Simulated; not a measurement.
# Phonons of MoSe2 (P6_3/mmc) against volume, part 2 of 4

Wanted: Grüneisen parameters and pressure coefficients of the modes of MoSe2 (P6_3/mmc).

DFT PBE+D3(BJ), scalar-relativistic, plane waves, PAW; PAW set soft_1.

So far. Step 4 (Tight relaxation): The largest force component left is 0.19 meV/Å and the pressure is -0.004 GPa, within the tolerances set. The cell now holds 19.73 Å³/atom.

The database entry behind the starting cell has ideal inner coordinates that were not refined, so it need not match the best structure at ambient conditions.

## (5) Modes at rest

The modes at rest are the reference of the series, and the response to a field gives the dielectric tensor and the Born charges.

Input file input.yaml:

```yaml
crystal:
  lattice:
    - [3.276908891, 0.0, 0.0]
    - [-1.6384544455, 2.8378863455, 0.0]
    - [0.0, 0.0, 12.7307478325]
  atoms:
    - { symbol: Se, position: [0.3333333333, 0.6666666667, 0.6185111679] }
    - { symbol: Se, position: [0.6666666667, 0.3333333333, 0.1185111679] }
    - { symbol: Se, position: [0.3333333333, 0.6666666667, 0.8814888321] }
    - { symbol: Se, position: [0.6666666667, 0.3333333333, 0.3814888321] }
    - { symbol: Mo, position: [0.3333333333, 0.6666666667, 0.25] }
    - { symbol: Mo, position: [0.6666666667, 0.3333333333, 0.75] }
kpoints:
  mp_grid: { grid: [12, 12, 3] }
hamiltonian:
  xc: pbe
  dispersion: d3bj
  pseudopotentials: { kind: paw, paw: { folder: soft_1 } }
scf:
  occupations: { method: fixed }
output:
  eigenvalues: true
phonons:
  method: dfpt
  dielectric: true
  rigid_motions: translations
  raman: true
```

The run is started by

```sh
$ dft run input.yaml --threads 4 --pin off --max-ram 16384MiB --backend cpu --events-out ev --progress --plain --runs-dir out
```

Numbers of over 12 decimals in the logs are rounded to 6 here.

Output:

```text
[...]
Crystal: 6 atoms, lattice volume = 118.390 Å³
Basis set: ecut = 420 eV, 2347 PW (Γ), exchange–correlation on 48×48×180 points (8 copies of the dense FFT grid, shifted against one another)
Bands: 56, of which v1, the nominal top of the filled ones, is band 46 counted from 1 (45 counted from 0)
Symmetry: 24 space group operations
k-points: 121 of 432 (irreducible under 2 space group operations, time reversal used)
[...]
SCF iter   1: F=—  HF=-31796.689067 eV  |F-HF|=—  |Δ(HF+E_count)|=         —  Δρ=4.24e-2  dr2=5.70e0  ethr=3.10e-3  ⟨swp⟩=4.8  Hψ=20731  notcnv=0  defer=726
[...]
SCF iter  13: F=-31795.284871 eV  HF=-31795.284871 eV  |F-HF|=7.64e-11  |Δ(HF+E_count)|=  1.82e-11  Δρ=1.76e-7  dr2=9.28e-11  ethr=1.00e-12  ⟨swp⟩=6.0  Hψ=30813  notcnv=0
SCF 1 converged in 13 iterations: F = -31795.284871 eV  dr2 = 9.28e-11
[...]
NSCF: frozen V_eff on 4 k-points
DFPT response loops at Γ: preconditioner auto → Resta (q_TF=auto, 2.616 Å⁻¹)  ε∞=8.8 (no band partly filled); β = 1.00, the filter's whole step (`scf.mixing.beta` (0.50) is not read by the response loops at its default; to damp them type it under 1.00, their step now; it binds the ground state too); Broyden in place of MSR1
── the response to a field inside a basis, on 12×12×6 k-points: an SCF that follows is theirs, and a resumed run solves both again ──
Bands: 47, of which v1, the nominal top of the filled ones, is band 46 counted from 1 (45 counted from 0)
k-points: 126
[...]
Eigensolver: Dense (126 Hₖ)
SCF iter   1: F=—  HF=-31795.060392 eV  |F-HF|=—  |Δ(HF+E_count)|=         —  Δρ=5.20e-4  dr2=1.07e-4  ethr=1.00e-1
[...]
SCF iter   8: F=-31795.060518 eV  HF=-31795.060518 eV  |F-HF|=3.64e-11  |Δ(HF+E_count)|=   1.27e-9  Δρ=2.80e-7  dr2=7.40e-11  ethr=2.05e-12
SCF 1 converged in 8 iterations: F = -31795.060518 eV  dr2 = 7.40e-11
[...]
SCF converged after 13 iterations
Free energy (F): -31795.284871 eV
[...]
Internal energy: -31795.284871 eV  (E = F + TS)
E sigma→0 (E₀):  -31795.284871 eV
Fermi energy:    12.504795 eV
[...]
--- Band table (eV; the first three rows and the last of 121) ---
  k-point 0: bands = [... 42 lower, 11.0262, 11.3149, 11.8206, 12.5048, 14.9704, 14.9704, 15.0589, 15.0589, ... 6 higher]
  k-point 1: bands = [... 42 lower, 11.0108, 11.0108, 12.1897, 12.4373, 14.9768, 14.9768, 15.0065, 15.0065, ... 6 higher]
  k-point 2: bands = [... 42 lower, 11.0141, 11.3421, 11.9492, 12.3283, 14.7701, 14.7901, 14.8393, 14.9439, ... 6 higher]
  k-point 120: bands = [... 42 lower, 10.2417, 10.4934, 11.6315, 11.7189, 13.7558, 14.0728, 14.4227, 14.5216, ... 6 higher]
--- Phonons (Γ-DFPT): 4 representative perturbations + reference, on 121 of 432 k-points (Σ response iterations 14) ---
  k mesh reduced under 2 symmetry operations, with k and −k counted as one. Each operation leaves every solved perturbation unchanged. A smaller set is not considered because the run solves the response to a homogeneous field
  ASR residual: 1.871e-4 → 0.000e0 eV/Å²; symmetrization residual: 5.354e-5 eV/Å²
  pairwise dispersion correction: d3bj (s6 = 1.0, s8 = 0.7875, a1 = 0.4289, a2_bohr = 4.4407), with the weights of each atom's references fixed at the reference crystal's, and the forces and stress that the weights' published response gives there kept as a pressure on the atom's counted neighbours (hamiltonian.dispersion)
  ASR residual per site (eV/Å²): 8.00e-5 8.00e-5 8.00e-5 8.00e-5 1.87e-4 1.87e-4
  Γ frequencies (cm⁻¹): 0.00 0.00 0.00 30.09 30.09 51.36 165.27 165.27 167.52 167.52 237.86 244.21 282.26 282.26 282.50 282.50 346.18 350.03
  ε∞ (high-frequency dielectric tensor):
       17.050819     0.000000     0.000000
        0.000000    17.050819     0.000000
        0.000000     0.000000     8.887773
  ε⁰ (static dielectric tensor: ions relaxed, cell fixed):
       17.613473     0.000000     0.000000
        0.000000    17.613473    -0.000000
        0.000000    -0.000000     9.026717
  ε⁰ − ε∞ (ionic part):
        0.562654     0.000000     0.000000
        0.000000     0.562654    -0.000000
        0.000000    -0.000000     0.138944
  softest optical mode at Γ: 30.09 cm⁻¹; the repairs (sum rule, projections) moved no ω² at Γ by more than (1.96 cm⁻¹)²
  Born effective charges Z* (e; rows j = field, columns β = displacement):
    site 0:
         0.89781    0.00000    0.00000
         0.00000    0.89781    0.00000
        -0.00000    0.00000    0.54672
    site 1:
         0.89781    0.00000   -0.00000
         0.00000    0.89781   -0.00000
         0.00000   -0.00000    0.54672
    site 2:
         0.89781    0.00000    0.00000
        -0.00000    0.89781   -0.00000
        -0.00000   -0.00000    0.54672
    site 3:
         0.89781    0.00000    0.00000
         0.00000    0.89781    0.00000
        -0.00000    0.00000    0.54672
    site 4:
        -1.79561   -0.00000   -0.00000
        -0.00000   -1.79561    0.00000
         0.00000    0.00000   -1.09345
    site 5:
        -1.79561   -0.00000   -0.00000
         0.00000   -1.79561    0.00000
         0.00000    0.00000   -1.09345
  Z* charge neutrality: 3.372e-2 e pre-enforcement
  solved inside a basis spanned on kpoints, on 12×12×6 k-points transformed towards the longest dipole: ε∞ is read to err by 9.1e-2, Z* by 2.7e-2 e (field_mesh: kpoints solves on kpoints); Z* is corrected for what the basis lacks
  Raman tensors (in the event stream and the table raman_tensors.tsv): an entry may err by 2.0e0 Å², one of the second-order susceptibility by 3.8e-18 pm/V (basis, points and sum rule); their sum over the sites missed zero by 7.105e-15 Å² ahead of its enforcement
  optical modes at Γ without the LO–TO term, one row a degenerate level:
      ω (cm⁻¹)  modes    IR ((D/Å)²/amu)  static Raman (Å⁴/amu)  depolarisation
         30.09      2             0.0000                 8.9952           0.750
         51.36      1             0.0000                 0.0000               —
        165.27      2             0.0000                 0.0000               —
        167.52      2             0.0000                10.0656           0.750
        237.86      1             0.0000                 0.0000               —
        244.21      1             0.0000              2678.4114           0.053
        282.26      2             0.0000               294.7382           0.750
        282.50      2             4.9849                 0.0000               —
        346.18      1             0.9243                 0.0000               —
        350.03      1             0.0000                 0.0000               —
  optical modes at Γ + LO–TO along q̂ = [1.0000, 0.0000, 0.0000]:
      ω (cm⁻¹)  modes    IR ((D/Å)²/amu)  static Raman (Å⁴/amu)  depolarisation
         30.09      2             0.0000                 8.9952           0.750
         51.36      1             0.0000                 0.0000               —
        165.27      2             0.0000                 0.0000               —
        167.52      2             0.0000                10.0656           0.750
        237.86      1             0.0000                 0.0000               —
        244.21      1             0.0000              2678.4114           0.053
        282.26      2             0.0000               294.7382           0.750
        282.50      1             2.4924                 0.0000               —
        287.12      1             2.4924                 0.0000               —
        346.18      1             0.9243                 0.0000               —
        350.03      1             0.0000                 0.0000               —
  optical modes at Γ + LO–TO along q̂ = [0.0000, 1.0000, 0.0000]:
      ω (cm⁻¹)  modes    IR ((D/Å)²/amu)  static Raman (Å⁴/amu)  depolarisation
         30.09      2             0.0000                 8.9952           0.750
         51.36      1             0.0000                 0.0000               —
        165.27      2             0.0000                 0.0000               —
        167.52      2             0.0000                10.0656           0.750
        237.86      1             0.0000                 0.0000               —
        244.21      1             0.0000              2678.4114           0.053
        282.26      2             0.0000               294.7382           0.750
        282.50      1             2.4924                 0.0000               —
        287.12      1             2.4924                 0.0000               —
        346.18      1             0.9243                 0.0000               —
        350.03      1             0.0000                 0.0000               —
  optical modes at Γ + LO–TO along q̂ = [0.0000, 0.0000, 1.0000]:
      ω (cm⁻¹)  modes    IR ((D/Å)²/amu)  static Raman (Å⁴/amu)  depolarisation
         30.09      2             0.0000                 8.9952           0.750
         51.36      1             0.0000                 0.0000               —
        165.27      2             0.0000                 0.0000               —
        167.52      2             0.0000                10.0656           0.750
        237.86      1             0.0000                 0.0000               —
        244.21      1             0.0000              2678.4114           0.053
        282.26      2             0.0000               294.7382           0.750
        282.50      2             4.9849                 0.0000               —
        348.88      1             0.9243                 0.0000               —
        350.03      1             0.0000                 0.0000               —
```

It took 18 min on 4 threads of Intel Xeon Platinum 8488C (Sapphire Rapids), shared host; peak memory 4.2 GiB; 68 min of CPU time.

The column dr2 measures how far the density is from self-consistency, as an energy; F and HF (Harris–Foulkes) agree once it is small.

Numbers from this step:

```
sum-rule residual before enforcement                    : 1.87e-4 eV/Å²
miss of the charge sum rule                             : 0.03372 e
estimated error of the dielectric tensor                : 0.09137
estimated error of the Born charges                     : 0.02692 e
point group                                             : 6/mmm
highest optical mode at the zone centre (no LO-TO term) : 350.0 cm⁻¹
lowest optical zone-centre mode                         : 30.09 cm⁻¹
mean high-frequency dielectric constant                 : 14.33
largest Born charge (third of the trace)                : -1.562 e
mean static dielectric constant                         : 14.75
top of the zone-centre spectrum with the field          : 350.0 cm⁻¹
```

Without the LO-TO term. Patterns of degenerate modes are one choice out of their space. The modes at Γ (shares of kinetic energy by element, %):

```
mode  frequency (cm⁻¹)  symmetry  Se %  Mo %
   1               0.0  acoustic    62    38
   2               0.0  acoustic    62    38
   3               0.0  acoustic    62    38
   4              30.1       E2g    62    38
   5              30.1       E2g    62    38
   6              51.4       B1g    61    39
   7             165.3       E2u   100     0
   8             165.3       E2u   100     0
   9             167.5       E1g   100     0
  10             167.5       E1g   100     0
  11             237.9       B2u   100     0
  12             244.2       A1g   100     0
  13             282.3       E2g    38    62
  14             282.3       E2g    38    62
  15             282.5       E1u    38    62
  16             282.5       E1u    38    62
  17             346.2       A2u    38    62
  18             350.0       B1g    39    61
```

Displacements in mode 4 (30.1 cm⁻¹), the largest set to 1:
```
Se1  0.13 -1.00  0.00
Se2 -0.13  1.00  0.00
Se3  0.13 -1.00  0.00
Se4 -0.13  1.00  0.00
Mo5 -0.13  1.00  0.00
Mo6  0.13 -1.00  0.00
```

Displacements in mode 9 (167.5 cm⁻¹), the largest set to 1:
```
Se1  0.32  1.00  0.00
Se2  0.32  1.00  0.00
Se3 -0.32 -1.00  0.00
Se4 -0.32 -1.00  0.00
Mo5  0.00  0.00  0.00
Mo6  0.00  0.00  0.00
```

Optical modes at the zone centre, without and with the macroscopic field of the longitudinal modes; each column is sorted by frequency, so a row need not hold one and the same mode. Modes with and without the field, by row:

```
rank among optical modes  no field (cm⁻¹)  q along (1, 0, 0) (cm⁻¹)  q along (0, 0, 1) (cm⁻¹)
                       1             30.1                      30.1                      30.1
                       2             30.1                      30.1                      30.1
                       3             51.4                      51.4                      51.4
                       4            165.3                     165.3                     165.3
                       5            165.3                     165.3                     165.3
                       6            167.5                     167.5                     167.5
                       7            167.5                     167.5                     167.5
                       8            237.9                     237.9                     237.9
                       9            244.2                     244.2                     244.2
                      10            282.3                     282.3                     282.3
                      11            282.3                     282.3                     282.3
                      12            282.5                     282.5                     282.5
                      13            282.5                     287.1                     282.5
                      14            346.2                     346.2                     348.9
                      15              350                       350                       350
```

Born charge (rows field, columns displacement) (e), principal values of the symmetric part by kind of site:

```
atom  atoms with these values    low  middle   high   mean
 Se1                        4   0.55    0.90   0.90   0.78
 Mo5                        2  -1.80   -1.80  -1.09  -1.56
```

In full for Se1:

```
0.90 0.00 0.00
0.00 0.90 0.00
0.00 0.00 0.55
```

High-frequency dielectric tensor:

```
17.05  0.00  0.00
 0.00 17.05  0.00
 0.00  0.00  8.89
```

Static dielectric tensor (ions relaxed, fixed cell):

```
17.61  0.00  0.00
 0.00 17.61  0.00
 0.00  0.00  9.03
```

Transverse modes. Lines of the infrared spectrum (strongest = 100):

```
position (cm⁻¹)  lines merged  relative intensity
             30             1                 0.0
             51             1                 0.0
            165             1                 0.0
            168             1                 0.0
            238             1                 0.0
            244             1                 0.0
            282             2                 100
            346             1                  19
            350             1                 0.0
```

Activity x (w_L - w)^4 (n + 1)/w, 532 nm, 300 K; the tensors are static ones, while 532 nm light lies above the computed direct gap, where resonance would change the heights; modes without the macroscopic field alone. Raman lines, with heights relative to the strongest:

```
position (cm⁻¹)  lines merged  relative intensity
             30             1                  15
             51             1                 0.0
            165             1                 0.0
            168             1                 0.7
            238             1                 0.0
            244             1                 100
            282             2                 8.8
            346             1                 0.0
            350             1                 0.0
```

Before it was imposed, the acoustic sum rule was missed by 1.9e-4 eV/Å² and the charge sum rule by 0.034 e. The charge miss is large and points to the mesh or the basis. The lowest optical mode is real, 30.1 cm⁻¹.

## (6) Relaxation of a member: 1.06 times the volume at rest

The cell is set to 1.06 times the volume at rest, and shape and atoms relax at that volume.

Input file input.yaml:

```yaml
crystal:
  lattice:
    - [3.3164279644, 0.0, 0.0]
    - [-1.6582139822, 2.872110867, 0.0]
    - [0.0, 0.0, 13.1749015172]
  atoms:
    - { symbol: Se, position: [0.3333333333, 0.6666666667, 0.6222852496] }
    - { symbol: Se, position: [0.6666666667, 0.3333333333, 0.1222852496] }
    - { symbol: Se, position: [0.3333333333, 0.6666666667, 0.8777147504] }
    - { symbol: Se, position: [0.6666666667, 0.3333333333, 0.3777147504] }
    - { symbol: Mo, position: [0.3333333333, 0.6666666667, 0.25] }
    - { symbol: Mo, position: [0.6666666667, 0.3333333333, 0.75] }
kpoints:
  mp_grid: { grid: [12, 12, 3] }
hamiltonian:
  xc: pbe
  dispersion: d3bj
  pseudopotentials: { kind: paw, paw: { folder: soft_1 } }
scf:
  occupations: { method: gaussian, width: 0.02 }
output:
  forces: true
  stress: true
  eigenvalues: true
relax:
  adjacent_minimum: "off"
  f_tol: 0.001
  max_steps: 60
  cell: { stress_tol: 0.01, fix: [volume] }
```

Output:

```text
[...]
Crystal: 6 atoms, lattice volume = 125.493 Å³
Basis set: ecut = 420 eV, 2517 PW (Γ), exchange–correlation on 48×48×180 points (8 copies of the dense FFT grid, shifted against one another)
Bands: 56, of which v1, the nominal top of the filled ones, is band 46 counted from 1 (45 counted from 0)
Symmetry: 24 space group operations
[...]
k-points: 38 of 432
[...]
- [3.301719, 0, 0]
    - [-1.650859, 2.859372, 2.3676347235185837e-19]
    - [0, 1.086077653530445e-18, 13.292552]
  atoms:
    - { symbol: Se, position: [0.333333, 0.666667, 0.624268] }
    - { symbol: Se, position: [0.666667, 0.333333, 0.124268] }
    - { symbol: Se, position: [0.333333, 0.666667, 0.875732] }
    - { symbol: Se, position: [0.666667, 0.333333, 0.375732] }
    - { symbol: Mo, position: [0.333333, 0.666667, 0.250000] }
    - { symbol: Mo, position: [0.666667, 0.333333, 0.750000] }
[key lines of the parts left out:]
SCF converged after 8 iterations
Free energy (F): -31795.235779 eV
Fermi energy:    11.876014 eV
P = ⅓ Tr σ = -1.9179 GPa (-19.179 kbar)
```

Elapsed: 16 s, on 4 threads; peak memory 0.65 GiB.

Relaxation path:

```
step  energy less that of the first step (eV)  largest force component (eV/Å)  pressure (GPa)  volume (Å³)
   1                                   0.0000                          0.2756           -3.69       125.49
   2                                   0.0005                          0.3363           -0.21       125.49
   3                                  -0.0126                          0.0348           -2.25       125.49
   4                                  -0.0130                          0.0124           -1.89       125.49
   5                                  -0.0131                          0.0000           -1.92       125.49
  6*                                  -0.0131                          0.0001           -1.92       125.49
```

Relaxation steps marked * repeat the geometry before them on a plane-wave basis chosen anew for their cell, so energy and pressure can jump there. Relaxation step 2 was tried and not accepted.

The run keeps the 24 symmetry operations that it works with, so distortions that break them were not tested.

```
conventional cell, symmetrised  before   after  change
                         a (Å)   3.316   3.302  -0.4 %
                         b (Å)   3.316   3.302  -0.4 %
                         c (Å)  13.175  13.293  +0.9 %
              volume (Å³/atom)   20.92   20.92  +0.0 %
```

The atoms that moved most (Å, as changes of fractional coordinates times the final cell):

```
atom     dx     dy      dz  length
 Se1  0.000  0.000   0.026   0.026
 Se2  0.000  0.000   0.026   0.026
 Se4  0.000  0.000  -0.026   0.026
 Se3  0.000  0.000  -0.026   0.026
```

Final coordinates:

```xyz
6
Lattice="3.3017 0.0000 0.0000 -1.6509 2.8594 0.0000 0.0000 0.0000 13.2926" Properties=species:S:1:pos:R:3 pbc="T T T"
Se    0.0000    1.9062    8.2981
Se    1.6509    0.9531    1.6518
Se    0.0000    1.9062   11.6407
Se    1.6509    0.9531    4.9944
Mo    0.0000    1.9062    3.3231
Mo    1.6509    0.9531    9.9694
```

This step gave:

- pressure: -1.918 GPa
- gap on the k-mesh: 0.9820 eV
- volume per atom: 20.92 Å³

The largest force component left is 0.056 meV/Å, at a pressure of -1.92 GPa.

[end of part 2 of 4]

[Logs are printed without paths, hosts, clocks, repeated set-up lines and the standing remarks that a program may print on its own settings, such as how far it seeks lower states.]

[Hosts, paths, dates, database ids (printed as entryN), source tags and the programs' standing remarks are cut or masked in the printed files.]
